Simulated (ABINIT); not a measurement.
ZnSe (Stilleite), treated twice.

Symmetry: F-43m, No. 216, cubic system. Conventional cell: a = 5.668 Å, b = 5.668 Å, c = 5.668 Å, α = 90.00°, β = 90.00°, γ = 90.00°. Nearest to Zn lie 4 Se at 2.45 Å. Se has 4 Zn at 2.45 Å nearest. Farther neighbours and most contacts between anions are not listed.

```xyz
2
Lattice="0.0000 2.8338 2.8338 2.8338 0.0000 2.8338 2.8338 2.8338 0.0000" Properties=species:S:1:pos:R:3 pbc="T T T"
Zn    0.0000    0.0000    0.0000
Se    1.4169    1.4169    1.4169
```

The cell and positions come from the Crystallography Open Database and are kept as given unless a step says otherwise.

The first (ABINIT, G0W0 on LDA, norm-conserving files, 4×4×4 mesh, 159 bands, screening to 179.6 eV, Godby-Needs plasmon pole) moved the gap on the mesh from 1.03 eV to 1.99 eV.

Q: What gap does the second give (ABINIT, evGW0 on LDA, norm-conserving files, 4×4×4 mesh, 159 bands, screening to 179.6 eV, Godby-Needs plasmon pole, carried to self-consistency)?

2.13 eV, that is +0.14 eV from the first. Updating the levels in G widens the gap a little.

The 4×4×4 mesh is coarse for this cell, which bears on the long-range parts of exchange and screening.

The many-body steps are scalar-relativistic: spin-orbit coupling is not in them.

Wall times in the study that this comes from, which may hold more runs than are used here (ABINIT, LDA, ZnSe, 2 atoms, cutoff 48 Ha), all on 4 MPI ranks of Arm Neoverse V1, shared host:

| run | k-mesh | bands | screening cutoff | frequencies | runs | wall time |
| --- | --- | --- | --- | --- | --- | --- |
| SCF | 6×6×6 | – | – | – | 1 | 26 s |
| states at fixed density | 4×4×4 | 167 | – | – | 1 | 2.8 min |
| screening | 4×4×4 | 159 | 6.6 Ha | plasmon pole | 1 | 89 s |
| G0W0 self-energy | 4×4×4 | 159 | 6.6 Ha | plasmon pole | 1 | 28 s |
| evGW0 self-energy, one cycle | 4×4×4 | 159 | 6.6 Ha | plasmon pole | 3 | 6.7 to 6.8 min each |

Each time is that of one step. Some steps read the files of earlier runs, which need not all be listed here.

[Paths, hosts, dates, memory and timing lines, banners, echoed tables and standing remarks are left out of the program output.]

[Logs are printed without paths, hosts, clocks, repeated set-up lines and the standing remarks that a program may print on its own settings, such as how far it seeks lower states.]

[Runs of the session that timed out or met a known fault of the program may be left out.]

[Hosts, paths, dates, database ids (printed as entryN), source tags and the programs' standing remarks are cut or masked in the printed files.]

[G0W0 gaps are taken among the corrected bands and points alone; a level outside them can change the order at an edge.]

[Where the unnamed code stands beside ABINIT at settings called matched, ABINIT's density can come from a denser mesh and the files from another edition; pairs whose starting gaps differed by over 0.03 eV were left out, so agreement reads better than it is.]
